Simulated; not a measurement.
# The gap of Sr2Ta2O7 (Cmcm): a ladder of methods and an error budget

The study climbs from cheap functionals to G0W0 on Sr2Ta2O7 (Cmcm) and then asks what each convergence step is worth.

Calculated with an electronic-structure code; density functionals, hybrids, G0W0, plane waves, PAW.

### Step 1. The structure

Symmetry: Cmcm, No. 63, orthorhombic system. The conventional cell has a = 3.961 Å, b = 27.373 Å, c = 5.711 Å, α = 90.00°, β = 90.00°, γ = 90.00°. Sr has 6 O at 2.49 to 2.58 Å nearest. Nearest to Sr lie 12 O at 2.62 to 2.86 Å. Nearest to Ta lie 6 O at 1.87 to 2.15 Å. Nearest to Ta lie 6 O at 1.91 to 2.07 Å. Nearest to O lie 2 Ta at 2.07 Å and 4 Sr at 2.84 Å. Nearest to O lie 2 Ta at 1.99 Å and 3 Sr at 2.73 to 2.86 Å. Farther neighbours and most contacts between anions are not listed.

The cell and positions are those that the Materials Project relaxed with its own functionals (PBE, PBE+U or r2SCAN), kept fixed. Spin-orbit coupling is left out unless a step names it. The default PAW set here is soft_2. Its files were made with PBE.

### Step 2. LDA bands

The cheap functional maps the bands first; the places of the edges decide which points the dearer methods must see.

This step: DFT, LDA, plane waves, PAW.

input.yaml

```yaml
crystal:
  lattice:
    - [1.98040119, -13.6865885, 0.0]
    - [1.98040119, 13.6865885, 0.0]
    - [0.0, 0.0, 5.7114251]
  atoms:
    - { symbol: Sr, position: [0.28630084, 0.71369916, 0.75] }
    - { symbol: Sr, position: [0.71369916, 0.28630084, 0.25] }
    - { symbol: Sr, position: [0.44684556, 0.55315444, 0.25] }
    - { symbol: Sr, position: [0.55315444, 0.44684556, 0.75] }
    - { symbol: Ta, position: [0.84052799, 0.15947201, 0.25] }
    - { symbol: Ta, position: [0.15947201, 0.84052799, 0.75] }
    - { symbol: Ta, position: [0.94508996, 0.05491004, 0.75] }
    - { symbol: Ta, position: [0.05491004, 0.94508996, 0.25] }
    - { symbol: O, position: [0.0, 0.0, 0.0] }
    - { symbol: O, position: [0.0, 0.0, 0.5] }
    - { symbol: O, position: [0.54672489, 0.45327511, 0.25] }
    - { symbol: O, position: [0.45327511, 0.54672489, 0.75] }
    - { symbol: O, position: [0.90089705, 0.09910295, 0.0081092] }
    - { symbol: O, position: [0.09910295, 0.90089705, 0.9918908] }
    - { symbol: O, position: [0.09910295, 0.90089705, 0.5081092] }
    - { symbol: O, position: [0.90089705, 0.09910295, 0.4918908] }
    - { symbol: O, position: [0.79384552, 0.20615448, 0.48829209] }
    - { symbol: O, position: [0.20615448, 0.79384552, 0.51170791] }
    - { symbol: O, position: [0.20615448, 0.79384552, 0.98829209] }
    - { symbol: O, position: [0.79384552, 0.20615448, 0.01170791] }
    - { symbol: O, position: [0.35098329, 0.64901671, 0.25] }
    - { symbol: O, position: [0.64901671, 0.35098329, 0.75] }
kpoints:
  mp_grid: { grid: [6, 6, 4] }
  band_path:
    path:
      - [[0.0, 0.0, 0.0], [-0.5, 0.5, 0.0], [-0.25523427, 0.74476573, 0.0]]
      - [[0.25523427, 0.25523427, 0.0], [0.0, 0.0, 0.0], [0.0, 0.0, 0.5], [0.25523427, 0.25523427, 0.5]]
      - [[-0.25523427, 0.74476573, 0.5], [-0.5, 0.5, 0.5], [-0.5, 0.5, 0.0]]
      - [[0.0, 0.0, 0.0], [0.0, 0.5, 0.0], [0.0, 0.5, 0.5], [0.0, 0.0, 0.5], [-0.5, 0.5, 0.5]]
    npoints: 10
hamiltonian:
  xc: lda
scf:
  occupations: { method: fermi_dirac, width: 0.02 }
  n_extra_bands: 11
output:
  eigenvalues: true
```

Run with:

```bash
$ dft run input.yaml --threads 24 --pin off --max-ram 82944MiB --backend cuda --events-out ev --progress --plain --runs-dir out --devices 1 --max-vram 78GiB
```

Numbers of over 12 decimals in the logs are rounded to 6 here.

Log:

```text
basis.fft_grid_basis auto: the FFT boxes are laid along the combinations [[1, 1, 0], [0, 1, 0], [0, 0, 1]] of the cell's own vectors, 3.961, 13.829 and 5.711 Å long. The dense box has 27×96×40 points. Along the cell's own vectors, as sized, it would have 96×96×40, 3.56 times as many. Of the 8 symmetry operations that the crystal satisfies within crystal.symmetry.tolerance (time reversal apart; of a slab, those that k [...]
scf.n_extra_bands = 11 over 88 filled bands (N_el = 176.0): the run solves 99 bands
GPUs: using 1 of 1 available (devices: 1).
Engine: dft, aarch64-unknown-linux-gnu
Pseudopotentials: kind: paw
Pseudopotential: Sr, paw, valence charge 10, recommended cutoff 420 eV (normal), Sr.paw
Pseudopotential: Ta, paw, valence charge 13, recommended cutoff 420 eV (normal), Ta.paw
Pseudopotential: O, paw, valence charge 6, recommended cutoff 420 eV (normal), O.paw
Functional definition: SPW92
  exchange = slater_x
  correlation = pw_c
concurrent solve slots: 20 of 24 are kept, ahead of what memory takes: no pass of the eigensolver takes more rounds on 20
device memory: the entry about to start is reckoned to put 18.6 GiB on a device that reports 165.0 GiB free (of which the cap on the GPU budget leaves the run 78.0 GiB)
GPU FFT provider: cuFFT
GPU libraries: cuBLAS 13.8.1, cuFFT 12.4.0, cuSOLVER 12.3.2
GPU matrix products: emulated (plane waves: as basis.precision tells), large ones in fixed point in workspaces of 1.00 GiB
Crystal: 22 atoms, lattice volume = 309.616 Å³
Basis set: ecut = 420 eV, 6073 PW (Γ), FFT grids on a1+a2, a2, a3
Bands: 99, of which v1, the nominal top of the filled ones, is band 88 counted from 1 (87 counted from 0)
Symmetry: 8 space group operations
Space group: Cmcm (ITA 63), of the structure as read, at distance tolerance 6.8e-5 Å
k-points: 39 of 144
Non-local potential: Sr, projectors of the file, l = 0: 3, l = 1: 2, l = 2: 2
Non-local potential: Ta, projectors of the file, l = 0: 3, l = 1: 2, l = 2: 2, l = 3: 1
Non-local potential: O, projectors of the file, l = 0: 2, l = 1: 2, l = 2: 1
PAW form: soft (Blöchl's): semilocal exchange-correlation on the pseudo side does not see the compensation charge
PAW frozen core: Sr, regenerated for the run's functional, and the local potential with it (the file was generated under x = pbe(κ = 0.804, μ = 0.219515), c = pbe(β = 0.066725))
PAW frozen core: Ta, regenerated for the run's functional, and the local potential with it (the file was generated under x = pbe(κ = 0.804, μ = 0.219515), c = pbe(β = 0.066725))
PAW frozen core: O, regenerated for the run's functional, and the local potential with it (the file was generated under x = pbe(κ = 0.804, μ = 0.219515), c = pbe(β = 0.066725))
PAW one-centre angular grid: Sr, 110 points (default); XC on 64 Gauss nodes
PAW one-centre angular grid: Ta, 590 points (default); XC on 64 Gauss nodes
PAW one-centre angular grid: O, 110 points (default); XC on 64 Gauss nodes
Initial density: superposition of atomic densities (neutral atoms: chi_scale 0, normalization atom), corrected by the library's trained network
Initial wavefunctions: pseudopotential atomic-orbital guess
GPU buffer pool allocated for 103680 grid points (all kernels)
GPU transforms: local potential and band sums: pruned to the plane-wave sphere, on 27×96×40
Functional: x = slater, c = lda
SCF iter   1: F=—  HF=-60315.485836 eV  |F-HF|=—  |Δ(HF+E_count)|=         —  Δρ=1.92e-2  dr2=1.19e0  ethr=1.77e-3  ⟨swp⟩=8.3  Hψ=18883  notcnv=0  defer=7
preconditioner: auto → Resta (q_TF=auto, 2.483 Å⁻¹)  ε∞=5.3  [insulator: Δε(μ)=2.575 eV  Ē_g=11.842 eV  σ=0.020 eV  W_gap=1.00  n_scr=78 (ndim 8)  ℏωp=24.6 eV  f_vac=0.075  D(μ)=0.00/eV (n_scr^D=0)  ε∞_Penn≈5.3]
SCF iter   2: F=—  HF=-60315.248984 eV  |F-HF|=—  |Δ(HF+E_count)|=   2.37e-1  Δρ=6.81e-3  dr2=8.00e-2  ethr=6.76e-4  ⟨swp⟩=2.9  Hψ=7217  notcnv=0  defer=205
SCF iter   3: F=—  HF=-60315.230209 eV  |F-HF|=—  |Δ(HF+E_count)|=   1.88e-2  Δρ=2.29e-3  dr2=1.08e-2  ethr=4.54e-5  ⟨swp⟩=2.4  Hψ=6430  notcnv=0  defer=205
SCF iter   4: F=—  HF=-60315.227777 eV  |F-HF|=—  |Δ(HF+E_count)|=   2.43e-3  Δρ=1.02e-3  dr2=2.79e-3  ethr=6.14e-6  ⟨swp⟩=2.1  Hψ=5519  notcnv=0  defer=205
SCF iter   5: F=—  HF=-60315.227213 eV  |F-HF|=—  |Δ(HF+E_count)|=   5.64e-4  Δρ=2.01e-4  dr2=1.65e-4  ethr=1.59e-6  ⟨swp⟩=2.0  Hψ=6227  notcnv=0  defer=205
SCF iter   6: F=—  HF=-60315.227239 eV  |F-HF|=—  |Δ(HF+E_count)|=   2.59e-5  Δρ=9.11e-5  dr2=3.64e-5  ethr=9.35e-8  ⟨swp⟩=2.0  Hψ=5463  notcnv=0  defer=205
SCF iter   7: F=—  HF=-60315.227603 eV  |F-HF|=—  |Δ(HF+E_count)|=   3.65e-4  Δρ=5.32e-5  dr2=1.03e-5  ethr=2.07e-8  ⟨swp⟩=2.0  Hψ=6287  notcnv=0  defer=205
SCF iter   8: F=—  HF=-60315.227602 eV  |F-HF|=—  |Δ(HF+E_count)|=   1.06e-6  Δρ=2.28e-5  dr2=2.13e-6  ethr=5.87e-9  ⟨swp⟩=2.0  Hψ=6171  notcnv=0  defer=205
SCF iter   9: F=—  HF=-60315.227602 eV  |F-HF|=—  |Δ(HF+E_count)|=   1.34e-7  Δρ=5.63e-6  dr2=1.52e-7  ethr=1.21e-9  ⟨swp⟩=2.0  Hψ=5968  notcnv=0  defer=205
SCF iter  10: F=—  HF=-60315.227602 eV  |F-HF|=—  |Δ(HF+E_count)|=   3.50e-8  Δρ=6.67e-6  dr2=1.29e-7  ethr=5.68e-11  ⟨swp⟩=10.3  Hψ=14278  notcnv=0
SCF iter  11: F=-60315.227602 eV  HF=-60315.227602 eV  |F-HF|=2.91e-11  |Δ(HF+E_count)|=   2.84e-8  Δρ=8.00e-7  dr2=2.80e-9  ethr=5.68e-11  ⟨swp⟩=1.0  Hψ=10163  notcnv=0
SCF 1 converged in 11 iterations: F = -60315.227602 eV  dr2 = 2.80e-9
[...]
concurrent solve slots: 23 of 24 are kept, ahead of what memory takes: no pass of the eigensolver takes more rounds on 23
device memory: the entry about to start is reckoned to put 16.3 GiB on a device that reports 165.0 GiB free (of which the cap on the GPU budget leaves the run 78.0 GiB)
NSCF: frozen V_eff on 114 k-points
SCF converged after 11 iterations
Free energy (F): -60315.227602 eV
Harris-Foulkes:  -60315.227602 eV  (|F-HF|=2.91e-11)
Internal energy: -60315.227602 eV  (E = F + TS)
E sigma→0 (E₀):  -60315.227602 eV
Fermi energy:    9.431485 eV
--- Per-component energies (eV) ---
  E_band       = -1197.303850
  E_kinetic    = 4875.390188
  E_local      = -12112.978904  (includes V_loc(G=0)·N_el)
  E_nonlocal   = 1603.097477
  E_hartree    = 4183.760131
  E_xc         = -2568.275868
  E_vxc        = -2768.208128  (∫ρ·V_xc dr)
  E_paw        = -45044.796245  (= ΣΔE_a)
  E_vpaw       = -1162.161679  (= ΣTr[D̂ρ^β])
  E_aug_tail   = 0.035578  (compensation charges beyond the density's cutoff)
  E_ewald      = -11255.029013
  E_core_change = 3.569054  (= ΣΔE_core)
  E_smearing   = -0.000000  (= −TS)
  E_closure    = 0.000000  (closes the sum)
  Σ components = -60315.227602   (vs F -60315.227602, Δ=0.00e0)
--- Band table (eV; the first three rows and the last of 39) ---
  k-point 0: bands = [... 84 lower, 7.4201, 7.4370, 7.5632, 7.9636, 10.8634, 11.2759, 11.2837, 11.6405, ... 7 higher]
  k-point 1: bands = [... 84 lower, 7.1696, 7.2556, 7.4411, 7.7428, 11.0546, 11.2726, 11.6394, 11.8603, ... 7 higher]
  k-point 2: bands = [... 84 lower, 7.1573, 7.1573, 7.3884, 7.3884, 11.1992, 11.1992, 11.8285, 11.8285, ... 7 higher]
  k-point 38: bands = [... 84 lower, 7.0911, 7.0911, 7.3127, 7.3127, 11.2270, 11.2270, 11.7529, 11.7529, ... 7 higher]
```

Run time: 3.6 s. Hardware: 1 × NVIDIA GB200 (shared by 2 runs) with 24 threads of Arm Neoverse V2, shared host; peak memory 1.1 GiB; 43 s of CPU time.

This step gave:

- filled bands: 88
- gap: 2.900 eV
- valence top at: Γ
- conduction bottom at: Γ
- least direct gap: 2.900 eV

The gap is direct, at Γ.

The electronic bands at the labelled points (eV, zero at the top of the highest nominally filled band):

```
     point  band 85  band 86  band 87  band 88  band 89  band 90  band 91  band 92
         Γ    -0.54    -0.53    -0.40     0.00     2.90     3.31     3.32     3.68
   halfway    -0.65    -0.51    -0.30    -0.03     2.94     3.32     3.35     3.59
         Y    -0.65    -0.51    -0.21    -0.08     2.98     3.32     3.39     3.51
   halfway    -0.57    -0.50    -0.29    -0.05     3.49     3.79     4.10     4.20
        C0    -0.20    -0.16    -0.09    -0.03     3.59     4.45     4.97     5.07
jump to Σ0    -0.20    -0.16    -0.09    -0.03     3.59     4.45     4.97     5.07
   halfway    -0.60    -0.46    -0.45    -0.01     3.42     3.86     4.16     4.28
         Γ    -0.54    -0.53    -0.40     0.00     2.90     3.31     3.32     3.68
   halfway    -0.79    -0.71    -0.52    -0.22     3.09     3.31     3.68     3.90
         Z    -0.81    -0.81    -0.58    -0.58     3.24     3.24     3.87     3.87
   halfway    -0.69    -0.69    -0.46    -0.46     4.04     4.04     4.39     4.39
        A0    -0.32    -0.32    -0.18    -0.18     4.96     4.96     5.12     5.12
jump to E0    -0.32    -0.32    -0.18    -0.18     4.96     4.96     5.12     5.12
   halfway    -0.70    -0.70    -0.50    -0.50     3.98     3.98     4.33     4.33
         T    -0.87    -0.87    -0.65    -0.65     3.26     3.26     3.79     3.79
   halfway    -0.79    -0.61    -0.49    -0.29     3.09     3.24     3.82     3.93
         Y    -0.65    -0.51    -0.21    -0.08     2.98     3.32     3.39     3.51
 jump to Γ    -0.54    -0.53    -0.40     0.00     2.90     3.31     3.32     3.68
   halfway    -0.61    -0.48    -0.41    -0.01     3.42     3.83     4.12     4.25
         S    -0.20    -0.16    -0.09    -0.02     3.58     4.46     4.97     5.07
   halfway    -0.31    -0.26    -0.19    -0.10     4.11     4.69     5.06     5.09
         R    -0.32    -0.32    -0.18    -0.18     4.96     4.96     5.13     5.13
   halfway    -0.69    -0.69    -0.47    -0.47     4.01     4.01     4.36     4.36
         Z    -0.81    -0.81    -0.58    -0.58     3.24     3.24     3.87     3.87
   halfway    -0.82    -0.82    -0.61    -0.61     3.25     3.25     3.83     3.83
         T    -0.87    -0.87    -0.65    -0.65     3.26     3.26     3.79     3.79
```

### Step 3. LDA+SOC

Spin-orbit coupling can split or shift the edges; a non-collinear run measures by how much.

This step: DFT, LDA with spin-orbit coupling, plane waves, PAW.

input.yaml: that of step 2 with these lines changed.

```diff
@@ -32,7 +32,11 @@
     path:
-      - [[0.0, 0.0, 0.0], [-0.5, 0.5, 0.0], [-0.25523427, 0.74476573, 0.0]]
-      - [[0.25523427, 0.25523427, 0.0], [0.0, 0.0, 0.0], [0.0, 0.0, 0.5], [0.25523427, 0.25523427, 0.5]]
-      - [[-0.25523427, 0.74476573, 0.5], [-0.5, 0.5, 0.5], [-0.5, 0.5, 0.0]]
-      - [[0.0, 0.0, 0.0], [0.0, 0.5, 0.0], [0.0, 0.5, 0.5], [0.0, 0.0, 0.5], [-0.5, 0.5, 0.5]]
-    npoints: 10
+      - [0.0, 0.0, 0.0]
+      - [-0.5, 0.5, 0.0]
+      - [-0.25523427, 0.74476573, 0.0]
+      - [0.25523427, 0.25523427, 0.0]
+      - [0.0, 0.0, 0.5]
+      - [0.25523427, 0.25523427, 0.5]
+      - [-0.25523427, 0.74476573, 0.5]
+      - [-0.5, 0.5, 0.5]
+    npoints: 1
 hamiltonian:
@@ -40,4 +44,7 @@
 scf:
-  occupations: { method: fermi_dirac, width: 0.02 }
-  n_extra_bands: 11
+  occupations: { method: fixed }
+  n_extra_bands: 22
+magnetization:
+  noncollinear: true
+  spin_orbit: true
 output:
```

Log:

```text
[...]
GPUs: using 1 of 1 available (devices: 1).
[...]
non-collinear run that drives no moment, with spin-orbit: no starting moment large enough to seed its density (crystal.atoms[].spin), no starting occupations that ask for one, no magnetisation constraint and no magnetic field, so the semilocal B_xc is pinned to zero
[...]
Crystal: 22 atoms, lattice volume = 309.616 Å³
Basis set: ecut = 420 eV, 6073 PW (Γ), FFT grids on a1+a2, a2, a3
[...]
SCF iter   1: F=—  HF=-60409.040278 eV  |F-HF|=—  |Δ(HF+E_count)|=         —  Δρ=5.60e-2  dr2=1.48e1  dr2_m=0.00e0 (ungated)  ethr=3.10e-3  |M|=0.00e0 ∫|m|=0.00e0 μB  |m|>n=0.0e0 m-floor=0.0e0 τ_xc=0.0e0  β_m=0.30  ⟨swp⟩=7.0  Hψ=19603  notcnv=0  defer=676
[...]
spin=Noncollinear: Resta preconditioning applied to the charge; magnetization (m_x, m_y, m_z) channels mix plain (no charge-response kernel on spin).
[...]
SCF 1 converged in 12 iterations: F = -60404.191490 eV  dr2 = 5.08e-8
[...]
SCF converged after 12 iterations
[...]
```

The job ended after 5.7 s (1 × NVIDIA GB200 (shared by 2 runs) with 24 threads; peak memory 2 GiB).

This step gave:

| Item | Value |
| --- | --- |
| gap | 2.864 eV |
| valence top at | Γ |
| conduction bottom at | Γ |
| least direct gap | 2.864 eV |

The gap stands −0.04 eV against LDA.

### Step 4. HSE06

The screened hybrid is the usual rung above semilocal functionals: a quarter of exact exchange, cut off beyond a few ångström.

This step: DFT, HSE06, plane waves, PAW.

input.yaml: that of step 3 with these lines changed.

```diff
@@ -29,3 +29,3 @@
 kpoints:
-  mp_grid: { grid: [6, 6, 4] }
+  mp_grid: { grid: [4, 4, 4] }
   band_path:
@@ -42,9 +42,6 @@
 hamiltonian:
-  xc: lda
+  xc: hse06
 scf:
   occupations: { method: fixed }
-  n_extra_bands: 22
-magnetization:
-  noncollinear: true
-  spin_orbit: true
+  n_extra_bands: 11
 output:
```

Log:

```text
[...]
GPUs: using 1 of 1 available (devices: 1).
[...]
davidson cushion auto → on  (no smearing: the cushion is to keep the highest requested band from converging to the state above it; pin scf.eigensolver.cushion to override)
[...]
Crystal: 22 atoms, lattice volume = 309.616 Å³
Basis set: ecut = 420 eV, 6073 PW (Γ), FFT grids on a1+a2, a2, a3
Bands: 99, of which v1, the nominal top of the filled ones, is band 88 counted from 1 (87 counted from 0)
[...]
hybrid outer 1: dexx = +8.907e-2 eV, tail = 1.19e-4 eV
[...]
SCF 3 converged in 5 iterations: F = -61892.884653 eV  dr2 = 1.69e-8
hybrid outer 2: dexx = +2.705e-6 eV, tail = 6.71e-8 eV, Δε = 4.06e-3 eV (about 1.04e-4 eV left of the loop's levels)
[...]
Internal energy: -61892.884654 eV  (E = F + TS)
E sigma→0 (E₀):  -61892.884654 eV
Fermi energy:    7.281066 eV
[...]
--- Band table (eV; the first three rows and the last of 21) ---
[...]
```

Elapsed: 33 s, on 1 × NVIDIA GB200 (shared by 2 runs) with 24 threads; peak memory 3.8 GiB; 7.8 min of CPU time.

This step gave:

```yaml
gap: 4.426 eV
valence_top_at: Γ
conduction_bottom_at: Γ
least_direct_gap: 4.426 eV
```

The gap stands +1.53 eV against LDA.

### Step 5. PBE0

PBE0 differs from HSE06 by long-range exchange, so the pair shows what that tail is worth.

This step: DFT, PBE0, plane waves, PAW.

input.yaml: that of step 4 with these lines changed.

```diff
@@ -42,3 +42,3 @@
 hamiltonian:
-  xc: hse06
+  xc: pbe0
 scf:
```

Log:

```text
[...]
GPUs: using 1 of 1 available (devices: 1).
[...]
Crystal: 22 atoms, lattice volume = 309.616 Å³
Basis set: ecut = 420 eV, 6073 PW (Γ), FFT grids on a1+a2, a2, a3
Bands: 99, of which v1, the nominal top of the filled ones, is band 88 counted from 1 (87 counted from 0)
Symmetry: 8 space group operations
[...]
k-points: 21 of 64
[...]
SCF 1 stopped early in 5 iterations: F = -61882.568733 eV  dr2 = 4.19e-5
[...]
hybrid outer 1: dexx = +1.198e-1 eV, tail = 1.53e-4 eV
[...]
SCF 3 converged in 5 iterations: F = -61883.863239 eV  dr2 = 3.22e-8
[...]
Internal energy: -61883.863240 eV  (E = F + TS)
E sigma→0 (E₀):  -61883.863240 eV
Fermi energy:    6.884968 eV
[...]
--- Band table (eV; the first three rows and the last of 21) ---
[...]
```

Elapsed: 32 s, on 1 × NVIDIA GB200 (shared by 2 runs) with 24 threads; peak memory 3.6 GiB; 7.8 min of CPU time.

Numbers from this step:

| Property | Result |
| --- | --- |
| gap | 5.184 eV |
| valence top at | Γ |
| conduction bottom at | Γ |
| least direct gap | 5.184 eV |

The gap stands +2.28 eV against LDA.

[end of part 1 of 3]

[Paths, hosts, dates, memory and timing lines, banners, echoed tables and standing remarks are left out of the program output.]

[Logs are printed without paths, hosts, clocks, repeated set-up lines and the standing remarks that a program may print on its own settings, such as how far it seeks lower states.]

[Runs of the session that timed out or met a known fault of the program may be left out.]

[Cells called generated may have been cut or substituted from an entry of the Crystallography Open Database or the Materials Project.]

[Hosts, paths, dates, database ids (printed as entryN), source tags and the programs' standing remarks are cut or masked in the printed files.]
